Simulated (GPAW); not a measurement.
# Near-edge structure at the Si K edge of Si on a C site in HfC

Aim: near-edge spectra at the defect, next to it and farther off in Si on a C site in HfC.

Method: X-ray absorption from dipole matrix elements to empty bands, plane-wave PAW PBE, without spin-orbit coupling, in GPAW 26.7.0.

Most raw output is cut from this account.

The database entry behind the starting cell differs from later determinations by our own check (about 0.2 % long), so it need not match the best structure at ambient conditions.

### 1. The structure

The cell holds 16 atoms: 8 Hf, 1 Si and 7 C. Its edges and angles: a = 6.576 Å, b = 6.576 Å, c = 6.576 Å, α = 60.0°, β = 60.0°, γ = 60.0°. It derives from HfC. Si on a C site, neutral, in a 16-site supercell of HfC.

Structure file:

```xyz
16
Lattice="0.0000 4.6500 4.6500 4.6500 0.0000 4.6500 4.6500 4.6500 0.0000" Properties=species:S:1:pos:R:3 pbc="T T T"
Hf    2.3250    2.3250    2.3250
Hf    4.6500    4.6500    2.3250
Hf    4.6500    2.3250    4.6500
Hf    2.3250    4.6500    4.6500
Hf    6.9750    4.6500    4.6500
Hf    4.6500    6.9750    4.6500
Hf    4.6500    4.6500    6.9750
Hf    6.9750    6.9750    6.9750
Si    0.0000    0.0000    0.0000
C     2.3250    2.3250    0.0000
C     2.3250    0.0000    2.3250
C     0.0000    2.3250    2.3250
C     4.6500    2.3250    2.3250
C     2.3250    4.6500    2.3250
C     2.3250    2.3250    4.6500
C     4.6500    4.6500    4.6500
```

### 2. Relaxation

Bond lengths around the absorber set the edge shape, so the atoms are relaxed before any spectrum.

Input file relax.py:

```python
import numpy as np
from ase import Atoms
from ase.parallel import parprint, paropen
from gpaw import GPAW, PW, FermiDirac, Mixer, MixerDif, setup_paths
from ase.optimize import BFGS

atoms = Atoms('Hf8SiC7',
    cell=[[0, 4.65, 4.65],
     [4.65, 0, 4.65],
     [4.65, 4.65, 0]],
    scaled_positions=[[0.25, 0.25, 0.25],
     [0.25, 0.25, 0.75],
     [0.25, 0.75, 0.25],
     [0.75, 0.25, 0.25],
     [0.25, 0.75, 0.75],
     [0.75, 0.25, 0.75],
     [0.75, 0.75, 0.25],
     [0.75, 0.75, 0.75],
     [0, 0, 0],
     [0, 0, 0.5],
     [0, 0.5, 0],
     [0.5, 0, 0],
     [0, 0.5, 0.5],
     [0.5, 0, 0.5],
     [0.5, 0.5, 0],
     [0.5, 0.5, 0.5]],
    pbc=True)
atoms.calc = GPAW(legacy_gpaw=True, mode=PW(400, force_complex_dtype=True), xc='PBE', setups={},
    kpts={'size': (3, 3, 3), 'gamma': True}, occupations=FermiDirac(0.08),
    charge=0, mixer=Mixer(0.1, 5, 50), maxiter=150,
    convergence={'density': 0.0001, 'eigenstates': 1e-6}, txt='relax.txt')
steps = []
opt = BFGS(atoms, logfile='-')
opt.attach(lambda: steps.append([atoms.get_potential_energy(), float(np.linalg.norm(atoms.get_forces(), axis=1).max())]))
done = opt.run(fmax=0.06, steps=35)
out = dict(done=bool(done), steps=steps, frac=atoms.get_scaled_positions().tolist())
import json
with paropen('out.json', 'w') as f:
    json.dump(out, f)
```

The run is started by

```console
OMP_NUM_THREADS=1 mpirun -n 4 gpaw python relax.py
```

Wall time 39 s (4 MPI ranks of Arm Neoverse V1, shared host); peak memory 0.31 GiB; 2.6 min of CPU time.

In 2 steps the energy fell by 1302 meV (energies extrapolated to zero smearing) and the largest force to 0.005 eV/Å. Atom 5 (Hf; the text counts from 1, the script from 0) is among those that moved most, by 0.10 Å.

### 3. The field without a hole

A plain self-consistent run shows whether there is a gap, which decides the set-up of the core-hole run.

Input file scf.py:

```python
import numpy as np
from ase import Atoms
from ase.parallel import parprint, paropen
from gpaw import GPAW, PW, FermiDirac, Mixer, MixerDif, setup_paths
from gpaw.test import gen
setup_paths.insert(0, '.')
gen('Si', name='nch1s', xcname='PBE', corehole=(1, 0, 0), write_xml=True)
from gpaw.mpi import world
world.barrier()

atoms = Atoms('Hf8SiC7',
    cell=[[0, 4.65, 4.65],
     [4.65, 0, 4.65],
     [4.65, 4.65, 0]],
    scaled_positions=[[0.25, 0.25, 0.25],
     [0.2603638, 0.2603638, 0.7396362],
     [0.2603638, 0.7396362, 0.2603638],
     [0.7396362, 0.2603638, 0.2603638],
     [0.2603638, 0.7396362, 0.7396362],
     [0.7396362, 0.2603638, 0.7396362],
     [0.7396362, 0.7396362, 0.2603638],
     [0.75, 0.75, 0.75],
     [0, 0, 0],
     [0, 0, 0.5],
     [0, 0.5, 0],
     [0.5, 0, 0],
     [0, 0.5, 0.5],
     [0.5, 0, 0.5],
     [0.5, 0.5, 0],
     [0.5, 0.5, 0.5]],
    pbc=True)
atoms.calc = calc = GPAW(legacy_gpaw=True, mode=PW(400, force_complex_dtype=True), xc='PBE', setups={8: 'nch1s'},
    kpts={'size': (5, 5, 5), 'gamma': True}, occupations=FermiDirac(0.05),
    charge=0, mixer=Mixer(0.1, 5, 50), maxiter=150,
    convergence={'density': 0.0001, 'eigenstates': 1e-6}, txt='scf.txt')
energy = atoms.get_potential_energy() + calc.get_reference_energy()
ef = calc.get_fermi_level()
out = dict(energy=energy, fermi=ef, forces=atoms.get_forces().tolist())
parprint(f'all-electron energy {energy:.4f} eV, Fermi level {ef:.4f} eV')
ev = np.array([[calc.get_eigenvalues(k, s) for k in range(len(calc.get_ibz_k_points()))] for s in range(calc.get_number_of_spins())])
out['homo'], out['lumo'], out['counts'] = ev[ev < ef].max(), ev[ev > ef].min(), sorted(set((ev < ef).sum((0, 2)).tolist()))
out['filled'] = (ev[:, 0] < ef).sum(1).tolist()
import json
with paropen('out.json', 'w') as f:
    json.dump(out, f)
```

The run is started by

```console
OMP_NUM_THREADS=1 mpirun -n 4 gpaw python scf.py
```

Wall time 34 s (4 MPI ranks); peak memory 0.25 GiB.

The mesh shows no gap, so the system is treated as a metal and the core electron is put at the Fermi level (neutral cell).

### 4. Reference energy of the cell

The photon energy needs a difference of total energies, so the cell and mesh of the coming hole run are first run without a hole.

scf.py, as its differences from that of step 3:

```diff
@@ -32,3 +32,3 @@
 atoms.calc = calc = GPAW(legacy_gpaw=True, mode=PW(400, force_complex_dtype=True), xc='PBE', setups={8: 'nch1s'},
-    kpts={'size': (5, 5, 5), 'gamma': True}, occupations=FermiDirac(0.05),
+    kpts={'size': (4, 4, 4), 'gamma': True}, occupations=FermiDirac(0.1),
     charge=0, mixer=Mixer(0.1, 5, 50), maxiter=150,
```

Elapsed: 28 s, on 4 MPI ranks; peak memory 0.3 GiB; 1.9 min of CPU time.

Reference energy: -3294309.238 eV with the cores included.

### 5. Spectrum with XCH, Si atom 9

The holes are 6.6 Å apart. In GPAW the data set carries the hole's charge, so charge=0 means a charged cell and charge=-1 a neutral one. The excited electron is kept in the cell, where it fills the lowest empty states and screens the hole. After the field has converged, empty bands are computed with the density fixed and the dipole matrix elements are summed.

The absorber has 6 Hf at 2.42 Å (octahedral; the defect atom itself).

Input file xas.py:

```python
import numpy as np
from ase import Atoms
from ase.parallel import parprint, paropen
from gpaw import GPAW, PW, FermiDirac, Mixer, MixerDif, setup_paths
from gpaw.test import gen
setup_paths.insert(0, '.')
gen('Si', name='fch1s', xcname='PBE', corehole=(1, 0, 1), write_xml=True)
from gpaw.mpi import world
world.barrier()

atoms = Atoms('Hf8SiC7',
    cell=[[0, 4.65, 4.65],
     [4.65, 0, 4.65],
     [4.65, 4.65, 0]],
    scaled_positions=[[0.25, 0.25, 0.25],
     [0.2603638, 0.2603638, 0.7396362],
     [0.2603638, 0.7396362, 0.2603638],
     [0.7396362, 0.2603638, 0.2603638],
     [0.2603638, 0.7396362, 0.7396362],
     [0.7396362, 0.2603638, 0.7396362],
     [0.7396362, 0.7396362, 0.2603638],
     [0.75, 0.75, 0.75],
     [0, 0, 0],
     [0, 0, 0.5],
     [0, 0.5, 0],
     [0.5, 0, 0],
     [0, 0.5, 0.5],
     [0.5, 0, 0.5],
     [0.5, 0.5, 0],
     [0.5, 0.5, 0.5]],
    pbc=True)
atoms.calc = calc = GPAW(legacy_gpaw=True, mode=PW(400, force_complex_dtype=True), xc='PBE', setups={8: 'fch1s'},
    kpts={'size': (4, 4, 4), 'gamma': True}, occupations=FermiDirac(0.1),
    charge=-1, mixer=Mixer(0.1, 5, 50), maxiter=150,
    convergence={'density': 0.0001, 'eigenstates': 1e-6}, txt='scf.txt')
energy = atoms.get_potential_energy() + calc.get_reference_energy()
ef = calc.get_fermi_level()
out = dict(energy=energy, fermi=ef, forces=atoms.get_forces().tolist())
parprint(f'all-electron energy {energy:.4f} eV, Fermi level {ef:.4f} eV')
ev = np.array([[calc.get_eigenvalues(k, s) for k in range(len(calc.get_ibz_k_points()))] for s in range(calc.get_number_of_spins())])
out['homo'], out['lumo'], out['counts'] = ev[ev < ef].max(), ev[ev > ef].min(), sorted(set((ev < ef).sum((0, 2)).tolist()))
out['filled'] = (ev[:, 0] < ef).sum(1).tolist()

from ase.units import Ha
from gpaw.xas import dipole_matrix_elements
nb = int(calc.get_number_of_electrons() / 2) + 136
top, nb = nb, nb + 8 + nb // 12
nscf = calc.fixed_density(kpts={'size': (5, 5, 5), 'gamma': True}, nbands=nb,
    convergence={'bands': top, 'eigenstates': 5e-3}, maxiter=60, txt='nscf.txt')
cell = atoms.cell.array
ops = [cell.T @ U.T @ np.linalg.inv(cell.T) for U in nscf.wfs.kd.symmetry.op_scc]
E = np.arange(-6, 28, 0.1)
fwhm = np.interp(E, [4, 25], [0.9, 3.5])
Y, X, zero, highest = 0, 0, 1e9, 1e9
for spin in range(nscf.get_number_of_spins()):
    wfs = nscf.wfs
    mine = wfs.bd.get_slice()  # this rank's bands
    A = dipole_matrix_elements(wfs.setups[8])
    eps = np.zeros((wfs.kd.nibzkpts, nb))
    d = np.zeros((3, A.shape[1], wfs.kd.nibzkpts, nb), complex)
    for kpt in wfs.kpt_u:
        if kpt.s == spin and 8 in kpt.P_ani:
            eps[kpt.k, mine] = kpt.eps_n * Ha
            d[:, :, kpt.k, mine] = (kpt.weight * wfs.nspins / 2) ** 0.5 * np.inner(A, kpt.P_ani[8])
    world.sum(eps)
    world.sum(d)
    T = np.einsum('amkn,bmkn->abkn', d, d.conj()).real
    T = sum(np.einsum('ai,ijkn,bj->abkn', R, T, R) for R in ops) / len(ops)
    empty = eps > ef
    zero, highest = min(zero, eps[empty].min()), min(highest, eps[:, top - 1].min())
    lines = [(eps, T, empty)] if spin == 0 else lines + [(eps, T, empty)]
for eps, T, empty in lines:
    f = np.einsum('aakn->akn', T).reshape(3, -1)
    x = eps.ravel() - zero
    w = np.interp(x, E, fwhm) / 2.35482
    g = np.exp(-0.5 * ((E[:, None] - x) / w) ** 2) / (w * (2 * np.pi) ** 0.5)
    Y = Y + (f * empty.ravel()) @ g.T
    X = X + (f * ~empty.ravel()) @ g.T
out.update(E=E.round(2).tolist(), xas=Y.tolist(), xes=X.tolist(), zero=zero, valid=highest - zero, nk=len(eps), nb=nb)
for i in range(0, len(E), 10):
    parprint(f'{E[i]:7.2f}', *(f'{v:10.3e}' for v in Y[:, i]))
import json
with paropen('out.json', 'w') as f:
    json.dump(out, f)
```

The run is started by

```console
OMP_NUM_THREADS=1 mpirun -n 4 gpaw python xas.py
```

The job ended after 79 s (4 MPI ranks; peak memory 0.35 GiB).

The Si K spectrum, Si atom 9, excited-electron core hole (neutral cell) (energy from the lowest empty level; intensity scaled to a mean of 1 over the first 20 eV):

```csv
E (eV),intensity
-2.0,0.00
-1.5,0.00
-1.0,0.01
-0.5,0.11
0.0,0.50
0.5,0.70
1.0,0.65
1.5,0.48
2.0,0.55
2.5,0.40
3.0,0.48
3.5,0.71
4.0,0.68
4.5,0.65
5.0,0.78
5.5,0.81
6.0,0.65
6.5,0.37
7.0,0.33
7.5,0.49
8.0,0.63
8.5,0.62
9.0,0.56
9.5,0.64
10.0,0.86
10.5,1.11
11.0,1.28
11.5,1.35
12.0,1.43
12.5,1.63
13.0,1.97
13.5,2.36
14.0,2.59
14.5,2.54
15.0,2.25
15.5,1.89
16.0,1.58
16.5,1.35
17.0,1.13
17.5,0.90
18.0,0.68
18.5,0.51
19.0,0.42
19.5,0.40
20.0,0.44
20.5,0.49
21.0,0.52
21.5,0.53
22.0,0.50
22.5,0.46
23.0,0.41
23.5,0.36
24.0,0.33
24.5,0.31
25.0,0.29
25.5,0.29
26.0,0.29
26.5,0.31
27.0,0.34
27.5,0.39
```

Main maxima below 24 eV (height): 0.7 eV (0.71), 2.0 eV (0.55), 3.7 eV (0.73), 5.4 eV (0.82), 8.2 eV (0.64) and 14.2 eV (2.61). A K edge sees empty p states on the absorber.

The total-energy difference is 1848.82 eV. One term is added: -14.97 eV, since the hole is spin-paired here and a spin-polarised one costs that much less in the free atom (computed apart). The photon energy is then 1833.85 eV. The tabulated edge of the element is 1839 eV. The functional leaves an error of a few eV in such absolute values.

### 6. Cell without a hole, the energy reference

The absorbing element, whose data set is made anew, changes for the next run, so it gets a reference energy of its own.

scf.py, as its differences from that of step 4:

```diff
@@ -6,3 +6,3 @@
 setup_paths.insert(0, '.')
-gen('Si', name='nch1s', xcname='PBE', corehole=(1, 0, 0), write_xml=True)
+gen('C', name='nch1s', xcname='PBE', corehole=(1, 0, 0), write_xml=True)
 from gpaw.mpi import world
@@ -31,3 +31,3 @@
     pbc=True)
-atoms.calc = calc = GPAW(legacy_gpaw=True, mode=PW(400, force_complex_dtype=True), xc='PBE', setups={8: 'nch1s'},
+atoms.calc = calc = GPAW(legacy_gpaw=True, mode=PW(400, force_complex_dtype=True), xc='PBE', setups={9: 'nch1s'},
     kpts={'size': (4, 4, 4), 'gamma': True}, occupations=FermiDirac(0.1),
```

The run is started by

```console
OMP_NUM_THREADS=1 mpirun -n 4 gpaw python scf.py
```

Run time: 56 s. Hardware: 4 MPI ranks; peak memory 0.32 GiB.

Reference energy: -3294309.238 eV with the cores included.

### 7. Spectrum with XCH, C atom 10

The holes are 6.6 Å apart. The excited electron is kept in the cell, where it fills the lowest empty states and screens the hole. After the field has converged, empty bands are computed with the density fixed and the dipole matrix elements are summed.

The absorber has 6 Hf at 2.33 Å (octahedral; 3.3 Å from the defect atom).

xas.py, as its differences from that of step 5:

```diff
@@ -6,3 +6,3 @@
 setup_paths.insert(0, '.')
-gen('Si', name='fch1s', xcname='PBE', corehole=(1, 0, 1), write_xml=True)
+gen('C', name='fch1s', xcname='PBE', corehole=(1, 0, 1), write_xml=True)
 from gpaw.mpi import world
@@ -31,3 +31,3 @@
     pbc=True)
-atoms.calc = calc = GPAW(legacy_gpaw=True, mode=PW(400, force_complex_dtype=True), xc='PBE', setups={8: 'fch1s'},
+atoms.calc = calc = GPAW(legacy_gpaw=True, mode=PW(400, force_complex_dtype=True), xc='PBE', setups={9: 'fch1s'},
     kpts={'size': (4, 4, 4), 'gamma': True}, occupations=FermiDirac(0.1),
@@ -57,3 +57,3 @@
     mine = wfs.bd.get_slice()  # this rank's bands
-    A = dipole_matrix_elements(wfs.setups[8])
+    A = dipole_matrix_elements(wfs.setups[9])
     eps = np.zeros((wfs.kd.nibzkpts, nb))
@@ -61,5 +61,5 @@
     for kpt in wfs.kpt_u:
-        if kpt.s == spin and 8 in kpt.P_ani:
+        if kpt.s == spin and 9 in kpt.P_ani:
             eps[kpt.k, mine] = kpt.eps_n * Ha
-            d[:, :, kpt.k, mine] = (kpt.weight * wfs.nspins / 2) ** 0.5 * np.inner(A, kpt.P_ani[8])
+            d[:, :, kpt.k, mine] = (kpt.weight * wfs.nspins / 2) ** 0.5 * np.inner(A, kpt.P_ani[9])
     world.sum(eps)
```

The run is started by

```console
OMP_NUM_THREADS=1 mpirun -n 4 gpaw python xas.py
```

Run time: 2.9 min. Hardware: 4 MPI ranks; peak memory 0.52 GiB; 12 min of CPU time.

The C K spectrum, C atom 10, excited-electron core hole (neutral cell) (energy from the lowest empty level; intensity scaled to a mean of 1 over the first 20 eV):

```csv
E (eV),isotropic,ε ∥ x,ε ∥ z
-2.0,0.00,0.00,0.00
-1.4,0.00,0.00,0.00
-0.8,0.01,0.02,0.00
-0.2,0.19,0.22,0.13
0.4,0.60,0.59,0.60
1.0,0.73,0.71,0.76
1.6,0.76,0.78,0.72
2.2,1.05,1.12,0.91
2.8,1.08,1.17,0.91
3.4,1.33,1.46,1.08
4.0,1.41,1.44,1.35
4.6,1.59,1.46,1.87
5.2,1.59,1.46,1.84
5.8,1.09,1.05,1.16
6.4,0.82,0.82,0.81
7.0,0.94,0.99,0.86
7.6,1.22,1.24,1.16
8.2,1.34,1.34,1.34
8.8,1.46,1.48,1.42
9.4,1.84,1.85,1.82
10.0,2.15,2.11,2.22
10.6,2.07,2.03,2.16
11.2,1.70,1.66,1.79
11.8,1.36,1.30,1.49
12.4,1.14,1.06,1.29
13.0,0.92,0.87,1.03
13.6,0.73,0.70,0.79
14.2,0.62,0.61,0.64
14.8,0.58,0.60,0.55
15.4,0.56,0.60,0.48
16.0,0.52,0.56,0.42
16.6,0.45,0.49,0.35
17.2,0.36,0.40,0.29
17.8,0.29,0.32,0.24
18.4,0.26,0.28,0.22
19.0,0.26,0.29,0.21
19.6,0.30,0.33,0.23
20.2,0.33,0.37,0.25
20.8,0.37,0.41,0.29
21.4,0.40,0.44,0.33
22.0,0.45,0.48,0.39
22.6,0.51,0.55,0.45
23.2,0.59,0.62,0.52
23.8,0.65,0.68,0.60
24.4,0.70,0.72,0.67
25.0,0.73,0.74,0.73
25.6,0.76,0.74,0.80
26.2,0.80,0.75,0.89
26.8,0.86,0.79,0.99
27.4,0.92,0.83,1.09
```

Main maxima below 24 eV (height): 4.9 eV (1.68) and 10.2 eV (2.17). A K edge sees empty p states; the first features are C p mixed into the empty d states of the Hf neighbours, and the broad ones above probably into the cations' higher empty bands.

The total-energy difference is 288.19 eV. One term is added: -6.71 eV, since the hole is spin-paired here and a spin-polarised one costs that much less in the free atom (computed apart). The photon energy is then 281.48 eV. The functional leaves an error of a few eV in such absolute values.

### 8. Spectrum with XCH, C atom 16

The absorber has 6 Hf at 2.23 Å (octahedral; 4.7 Å from the defect atom).

xas.py, as its differences from that of step 7:

```diff
@@ -31,3 +31,3 @@
     pbc=True)
-atoms.calc = calc = GPAW(legacy_gpaw=True, mode=PW(400, force_complex_dtype=True), xc='PBE', setups={9: 'fch1s'},
+atoms.calc = calc = GPAW(legacy_gpaw=True, mode=PW(400, force_complex_dtype=True), xc='PBE', setups={15: 'fch1s'},
     kpts={'size': (4, 4, 4), 'gamma': True}, occupations=FermiDirac(0.1),
@@ -57,3 +57,3 @@
     mine = wfs.bd.get_slice()  # this rank's bands
-    A = dipole_matrix_elements(wfs.setups[9])
+    A = dipole_matrix_elements(wfs.setups[15])
     eps = np.zeros((wfs.kd.nibzkpts, nb))
@@ -61,5 +61,5 @@
     for kpt in wfs.kpt_u:
-        if kpt.s == spin and 9 in kpt.P_ani:
+        if kpt.s == spin and 15 in kpt.P_ani:
             eps[kpt.k, mine] = kpt.eps_n * Ha
-            d[:, :, kpt.k, mine] = (kpt.weight * wfs.nspins / 2) ** 0.5 * np.inner(A, kpt.P_ani[9])
+            d[:, :, kpt.k, mine] = (kpt.weight * wfs.nspins / 2) ** 0.5 * np.inner(A, kpt.P_ani[15])
     world.sum(eps)
```

The job ended after 77 s (4 MPI ranks; peak memory 0.35 GiB).

The C K spectrum, C atom 16, excited-electron core hole (neutral cell) (energy from the lowest empty level; intensity scaled to a mean of 1 over the first 20 eV):

```csv
E (eV),intensity
-2.00,0.00
-1.25,0.00
-0.50,0.03
0.25,0.44
1.00,0.64
1.75,0.74
2.50,0.98
3.25,1.38
4.00,2.02
4.75,2.77
5.50,2.10
6.25,0.62
7.00,0.28
7.75,0.34
8.50,0.40
9.25,0.73
10.00,1.34
10.75,1.61
11.50,1.35
12.25,1.16
13.00,1.15
13.75,1.20
14.50,1.30
15.25,1.21
16.00,0.88
16.75,0.59
17.50,0.44
18.25,0.37
19.00,0.33
19.75,0.31
20.50,0.29
21.25,0.28
22.00,0.28
22.75,0.30
23.50,0.35
24.25,0.40
25.00,0.47
25.75,0.55
26.50,0.66
27.25,0.78
```

Main maxima below 24 eV (height): 5.0 eV (2.93), 10.7 eV (1.61) and 14.6 eV (1.30). 

The total-energy difference is 288.52 eV. With the free-atom term of -6.71 eV for this edge, the photon energy is 281.81 eV.

### 9. The sites side by side

```csv
atom,surroundings,onset shift (eV),energy of the highest intensity below 16 eV
10,6 Hf at 2.33 Å (octahedral; 3.3 Å from the defect atom),+0.00,10.2
16,6 Hf at 2.23 Å (octahedral; 4.7 Å from the defect atom),+0.34,5.0
```

On one energy scale, from the first site's zero:

```csv
E (eV),atom 10,atom 16
-2.0,0.00,0.00
-1.0,0.00,0.00
0.0,0.32,0.08
1.0,0.73,0.62
2.0,0.97,0.71
3.0,1.15,1.01
4.0,1.41,1.83
5.0,1.67,2.65
6.0,0.95,1.68
7.0,0.94,0.34
8.0,1.32,0.33
9.0,1.56,0.44
10.0,2.15,1.06
11.0,1.84,1.61
12.0,1.28,1.28
13.0,0.92,1.15
14.0,0.65,1.19
15.0,0.57,1.30
16.0,0.52,1.04
17.0,0.39,0.62
18.0,0.28,0.42
19.0,0.26,0.34
20.0,0.32,0.31
21.0,0.38,0.29
22.0,0.45,0.27
23.0,0.56,0.30
24.0,0.67,0.36
25.0,0.73,0.43
26.0,0.78,0.54
27.0,0.88,0.69
```

### 10. Outcome

```json
{
  "absorber and edge": "Si K, atom 9 of the ground-state input (counted from 1)",
  "surroundings": "6 Hf at 2.42 Å (octahedral; the defect atom itself)",
  "highest intensity below 16 eV": "14.2 eV above the zero, height 2.61",
  "photon energy of the zero, with the added terms": "1833.8 eV (raw 1848.8 eV; uncertain by a few eV)"
}
```

In words: The Si K edge of atom 9, with 6 Hf at 2.42 Å (octahedral; the defect atom itself), has its highest intensity of the first 16 eV at 14.2 eV above the zero, near 1848 eV in photon energy (uncertain by a few eV), 2.6 times the mean level of the first 20 eV (Gaussian full width 0.9 eV up to 4 eV, rising linearly to 3.5 eV at 25 eV). The C K spectra of the 2 sites differ in shape by up to 45 % r.m.s. after the best shift, and their zeros spread over 0.34 eV. In so small a cell the defects form an ordered array, and no site is far from one. The mesh is coarse (0.23 Å⁻¹ between points), so small maxima may be mesh ripples.

[Logs are printed without paths, hosts, clocks, repeated set-up lines and the standing remarks that a program may print on its own settings, such as how far it seeks lower states.]

[Hosts, paths, dates, database ids (printed as entryN), source tags and the programs' standing remarks are cut or masked in the printed files.]

[Lists of maxima count a maximum above −3 eV only where it reaches 4 % of the highest in the window and stands out from its surroundings by 2 % of it (1.5 % where it reaches 55 %); shoulders and weaker maxima are passed over, and of the rest the first, up to two pre-edge ones and the few strongest are named.]
